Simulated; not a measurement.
# MgO (Fm-3m): C_Mg, q = +1, part 2 of 2

How does the lattice of MgO (Fm-3m) respond to C_Mg at charge +1, and which states lie at the filling edge? The model is a cell of 54 host atoms with 1 Mg taken out and 1 C put in.

Plane-wave PAW DFT, r2SCAN; relaxation and single points of a defect supercell at fixed charge in a uniform background.

So far. Step 2 (Relaxation, r2SCAN): Among the atoms that came to bonding distance: O34–C51 1.41 Å (from 2.10); O46–C51 1.41 Å (from 2.10); O50–C51 1.41 Å (from 2.10).

## Step 3: Levels and charges at this geometry

Level of this step: plane-wave PAW DFT, r2SCAN; single point of a charged defect supercell on the structure relaxed with r2SCAN; PAW set soft_1.

Defect states can disperse in a cell of this size, so the energy is taken again at a 2×2×2 shifted mesh, on the relaxed structure. This run also reports how far each state near the gap is spread, and the spin density at the nuclei.

The sampling is now a 2×2×2 shifted mesh.

qp1_M1.point/input.yaml

```yaml
crystal:
  checkpoint: "../qp1_M1.relax.run"
  host: checkpoint
total_charge: 1
basis:
  ecutwfc: 500
  xc_grid: 2
hamiltonian:
  xc: r2scan
  pseudopotentials: { kind: paw, paw: { folder: soft_1 } }
kpoints:
  mp_grid: { grid: [2, 2, 2], shift: [0.5, 0.5, 0.5] }
magnetization:
  spin_polarized: true
  initial_magnetization: 1
  spin_locking: { lock_magnetization: hard }
scf:
  occupations: { method: fermi_dirac, width: 0.01 }
  max_iter: 80
output:
  forces: true
  eigenvalues: true
  charged_corrections:
    epsilon: 3.24
    static_epsilon: 10.37
    defect_position: [0.666667, 0.666667, 0.333333]
  eigenstates: { localisation: true }
  populations: true
  efg: {}
checkpoint:
  read: "../qp1_M1.relax.run"
  write: "../qp1_M1.point.run"
  compress: false
  write_wavefunctions: false
  write_every: 100000
```

Launch:

```
dft run input.yaml --threads 4 --pin off --max-ram 7536MiB --backend cpu --events-out ev --progress --plain --runs-dir out
```

Numbers of over 12 decimals in the logs are rounded to 6 here.

What it wrote:

```text
[...]
crystal.checkpoint: the structure is that of <dir>, a `relax` run, at its step 9: its result, under r2scan at a charge of 1 e; 54 atoms read, 0 with a starting moment; crystal.structure_sha256 for this input is
[...]
Crystal: 54 atoms, lattice volume = 502.776 Å³
Basis set: ecut = 500 eV, 12675 PW (Γ), exchange–correlation on 144×144×144 points (8 copies of the dense FFT grid, shifted against one another)
Bands: 267, of which v1, the nominal top of the filled ones, is band 213 counted from 1 (212 counted from 0)
Symmetry: 1 space group operations
[...]
k-points: 4 of 8 (time reversal used)
[...]
Stability of the state it starts from, as read at its close in the collinear treatment: not read, because the mixer in use, unlike msr1, does not test its closes by its own steps (another_mixer); its run was given moments
Starting moments: Σ|m| = 1 μB on 54 of 54 sites; this step starts from the density that it was given
[...]
SCF iter   8: F=-65780.927408 eV  HF=-65780.927408 eV  |F-HF|=7.67e-9  |Δ(HF+E_count)|=   9.40e-8  Δρ=1.81e-6 (↑1.81e-6 ↓1.75e-6)  dr2=4.64e-8  dr2_τ=8.12e-10  dr2_m=7.96e-10  M=1.000 μB ∫|m|=1.087 μB  ethr=2.35e-11  ⟨swp⟩=6.4  Hψ=7164  notcnv=0
SCF 1 converged in 8 iterations: F = -65780.927408 eV  dr2 = 4.64e-8
[...]
this state was not tested for a lower state beside it, because the mixer in use, unlike msr1, does not test its closes by its own steps (another_mixer; see scf.mixing.algorithm and scf.lower_state_search)
SCF converged after 8 iterations
Magnetization: 1.0000 μB (213.0000 up, 212.0000 down)
Absolute magnetization: 1.0880 μB (∫|ρ↑−ρ↓|, with the PAW one-centre terms)
[...]
Per-site moments (μB) at R_I (Å): [(0.000494388, 0.834443), (0.000355676, 0.849090), (4.163938390573138e-6, 0.859803), [... 51 left out ...]
Free energy (F): -65780.927408 eV
[...]
Internal energy: -65780.927408 eV  (E = F + TS)
E sigma→0 (E₀):  -65780.927408 eV
Fermi energy:    11.156979 (↑ 11.453510, ↓ 10.241056) eV
[...]
--- Forces (eV/Å), atoms counted from 1 ---
  atom   1  Mg    -0.00432187    -0.00424806    -0.02600597
  atom   2  O     -0.00871065    -0.00831816     0.00757586
  [... 25 atoms left out ...]
  atom  28  O      0.00838710     0.00857369     0.03535932
  [... 3 atoms left out ...]
  atom  32  O      0.00775236     0.03578632     0.00818631
  atom  33  Mg    -0.00447546    -0.00930915    -0.00945773
  atom  34  O      0.10319849    -0.00526442    -0.00529608
  [... 9 atoms left out ...]
  atom  44  O      0.03518491     0.00834519     0.00809792
  atom  45  Mg    -0.00904955    -0.00377442    -0.00934651
  atom  46  O     -0.00468054     0.10312806    -0.00484330
  [... 2 atoms left out ...]
  atom  49  Mg    -0.00966450    -0.00941828    -0.00405440
  atom  50  O     -0.00609828    -0.00534027     0.10478317
  atom  51  C     -0.05503139    -0.05497367    -0.05551795
  [... 3 atoms left out ...]
  max |Σ_I F_I| component: 1.33e-2 eV/Å
--- PAW observables at the nuclei: V_zz in 10²¹ V/m², potentials from the cell's mean, atoms counted from 1 ---
  [... 54 lines on atoms farther from the defect left out ...]
  atom  28  O  V_zz =    -2.267386   η = 0.0995   by run symmetry: allowed
            electrostatic potential = -625.023998 V   contact ρ = 2153.214703 e/Å³   contact ρ_s (e/Å³): all electrons +0.105056, valence +0.129549
  [... 6 lines on atoms farther from the defect left out ...]
  atom  32  O  V_zz =    -2.266963   η = 0.0995   by run symmetry: allowed
[...]
atom  33  Mg V_zz =    -0.583565   η = 0.9383   by run symmetry: allowed
[...]
atom  34  O  V_zz =   +14.321223   η = 0.1016   by run symmetry: allowed
[...]
atom  44  O  V_zz =    -2.267655   η = 0.0994   by run symmetry: allowed
[...]
atom  45  Mg V_zz =    -0.585453   η = 0.9266   by run symmetry: allowed
[...]
atom  46  O  V_zz =   +14.321828   η = 0.1016   by run symmetry: allowed
[...]
atom  49  Mg V_zz =    -0.584683   η = 0.9337   by run symmetry: allowed
[...]
atom  50  O  V_zz =   +14.320969   η = 0.1016   by run symmetry: allowed
[...]
atom  51  C  V_zz =    -4.473027   η = 0.0002   by run symmetry: allowed
[...]
--- Charged-cell corrections in eV (Makov–Payne, q = +1.000 e, ε = 3.240 of the electrons, 10.370 with the ions) ---
[...]
E_corr1          = +0.807157  (monopole, q²α_M/2εL)
  F Makov-Payne    = n/a  (the rows are of the electrons' constant alone; dft place-levels tells what screens the charge)
[...]
--- Band table (eV; the first three rows and the last of 8) ---
[...]
[... further k-points left out ...]
--- Löwdin populations: 54 sites ---
  site symbol       q [e]    m [muB]
     0     Mg      8.4345     0.0016
     1      O      7.4273     0.0003
  [... 25 atoms left out ...]
    27      O      7.4278     0.0128
  [... 3 atoms left out ...]
    31      O      7.4279     0.0128
    32     Mg      8.4303    -0.0005
    33      O      6.8637     0.0518
  [... 9 atoms left out ...]
    43      O      7.4278     0.0128
    44     Mg      8.4303    -0.0005
    45      O      6.8637     0.0518
  [... 2 atoms left out ...]
    48     Mg      8.4303    -0.0005
    49      O      6.8637     0.0518
    50      C      3.5185     0.7431
  [... 3 atoms left out ...]
  spilling = 0.008438 (of n_electrons = 425.000000)
```

Run time: 2.3 min. Hardware: 4 threads of Arm Neoverse V1, shared host; peak memory 3.8 GiB.

The column dr2 measures how far the density is from self-consistency, as an energy; F and HF (Harris–Foulkes) agree once it is small.

Under r2SCAN at a 2×2×2 shifted mesh the largest force component on this structure is 0.10 eV/Å, so it isn't at rest in these settings.

States next to the filling edge at the first k-point, on the run's own zero (eigenstates.tsv). The participation number counts the atoms that a state is spread over, of 54; bands count from 0.

```csv
spin,band,energy (eV),occupation,participation,largest share on,share
down,206,7.199,1.00,12.6,O28,0.14
down,207,7.244,1.00,9.9,O28,0.17
down,208,7.310,1.00,18.2,O32,0.15
down,209,7.310,1.00,18.2,O44,0.12
down,210,7.779,1.00,6.2,O44,0.33
down,211,7.780,1.00,6.2,O28,0.31
down,212,12.696,0.00,6.3,C51,0.37
down,213,13.609,0.00,14.2,C51,0.23
down,214,15.030,0.00,46.7,Mg1,0.04
down,215,15.405,0.00,21.8,Mg1,0.11
down,216,15.406,0.00,21.8,Mg23,0.09
up,207,7.232,1.00,10.0,O28,0.17
up,208,7.294,1.00,18.2,O32,0.13
up,209,7.294,1.00,18.2,O44,0.15
up,210,7.749,1.00,6.6,O44,0.32
up,211,7.749,1.00,6.6,O28,0.28
up,212,9.565,1.00,3.6,C51,0.48
up,213,13.289,0.00,38.8,C51,0.04
up,214,14.958,0.00,46.3,C51,0.04
up,215,15.287,0.00,20.6,Mg1,0.11
up,216,15.288,0.00,20.6,Mg23,0.09
up,217,15.972,0.00,46.5,Mg25,0.05
```

Under r2SCAN at the first k-point of a 2×2×2 shifted mesh, the highest filled state is spin up, spread over 4 of 54 atoms, and the lowest empty one, 3.13 eV above it, is spin down, spread over 6 of 54 atoms.

Löwdin populations of the atoms near the centre, and their excess over far atoms of the same element, which can also hold differences between inequivalent host sites (the log counts sites from 0):

```csv
atom,distance from the centre (Å),electrons,excess
C51,0.72,3.519,-
O34,1.75,6.864,-0.555
O50,1.76,6.864,-0.555
O46,1.76,6.864,-0.555
O32,2.26,7.428,0.009
O28,2.26,7.428,0.009
O44,2.27,7.428,0.009
Mg33,2.87,8.430,-0.004
```

The largest moments in the atoms' spheres: C51 0.32, O46 0.04, O34 0.04, O50 0.04, O28 0.01, O44 0.01 μB.

Isotropic hyperfine couplings from the contact spin densities (Fermi contact term with core polarisation, no dipolar part), the largest:

```csv
atom,isotope,distance from the centre (Å),contact spin density (e/Å³),A (MHz)
C51,13C,0.72,4.53,755.1
O34,17O,1.75,0.524,-47.0
O46,17O,1.76,0.524,-47.0
O50,17O,1.76,0.524,-47.0
O28,17O,2.26,0.105,-9.4
O44,17O,2.27,0.105,-9.4
O32,17O,2.26,0.105,-9.4
O52,17O,3.67,0.0578,-5.2
Mg39,25Mg,3.10,0.0640,-2.6
Mg15,25Mg,3.11,0.0640,-2.6
```

From the caveats of place-levels on the r2SCAN run of this state at a 2×2×2 shifted mesh, each cut to its opening words:

- charge +1 (1 μB): its alignment with the host at atomic sites is doubtful: the cell is too small to show whether the defect's potential has decayed: take a larger one
- charge +1 (1 μB): the far atoms show a dipole or second moment of the defect's charge, for which the correction takes or leaves out 0.545 eV: further moments aren't read, and [...]
- charge +1 (1 μB): flagged: stability check not made

## Step 4: Summary of results

```json
{
 "charge": "+1",
 "total moment": "1.00 μB, locked in the input",
 "energy gained in the first finished relaxation of this state as set up": "5.19 eV, from the randomly displaced start",
 "largest displacement from the ideal sites": "0.72 Å",
 "neighbours of C51": "O 1.41, O 1.41, O 1.41, Mg 2.55, Mg 2.55, Mg 2.55 Å",
 "correction by place-levels, image charge and alignment (r2SCAN)": "0.07 eV",
 "move of C51 off its site": "0.72 Å",
 "highest filled state at the first k-point": "spin up, spread over 4 of 54 atoms",
 "lowest empty state at the first k-point": "3.13 eV above it, spin down, spread over 6 of 54 atoms",
 "largest contact hyperfine coupling": "755 MHz (13C, C51)"
}
```

At charge +1 the cell relaxes by 5.19 eV from its start (a figure that depends in part on that start) in its first finished relaxation; after the last one (r2SCAN) atoms stand up to 0.72 Å from the ideal sites; at the first k-point the highest filled state is spread over 4 of 54 atoms and the lowest empty one lies 3.13 eV above it. place-levels (r2SCAN) holds charge +1 at 1 μB, and puts (+2/+1) at 2.19 eV and (+1/0) at 2.98 eV above the valence top, with a gap of 5.68 eV. The energy fell by 5.192 eV from the randomly displaced start; against the sites as typed, C51 ends farthest off, by 0.72 Å, once the mean shift is taken out. C51 ends 0.72 Å from where it was put, so the defect's name tells the start alone. Against a neutral run at the same places, place-levels reads the difference in charge as narrow (0.97 Å where it is widest against the cell, wide from 1.26 Å); the carrier so read can be that of either run. Keep in mind: the images are only 8.9 Å apart; r2SCAN makes the gap too small and tends to spread out bound carriers; force components of up to 0.10 eV/Å remain in a run at the final settings.

[Logs are printed without paths, hosts, clocks, repeated set-up lines and the standing remarks that a program may print on its own settings, such as how far it seeks lower states.]

[Hosts, paths, dates, database ids (printed as entryN), source tags and the programs' standing remarks are cut or masked in the printed files.]

[A defect's name tells the site on which it was built; relaxed atoms can leave that site.]

[For some hosts the program warned that the k-mesh of the response run may be too coarse for force constants and the static dielectric constant; such warnings are not shown here.]
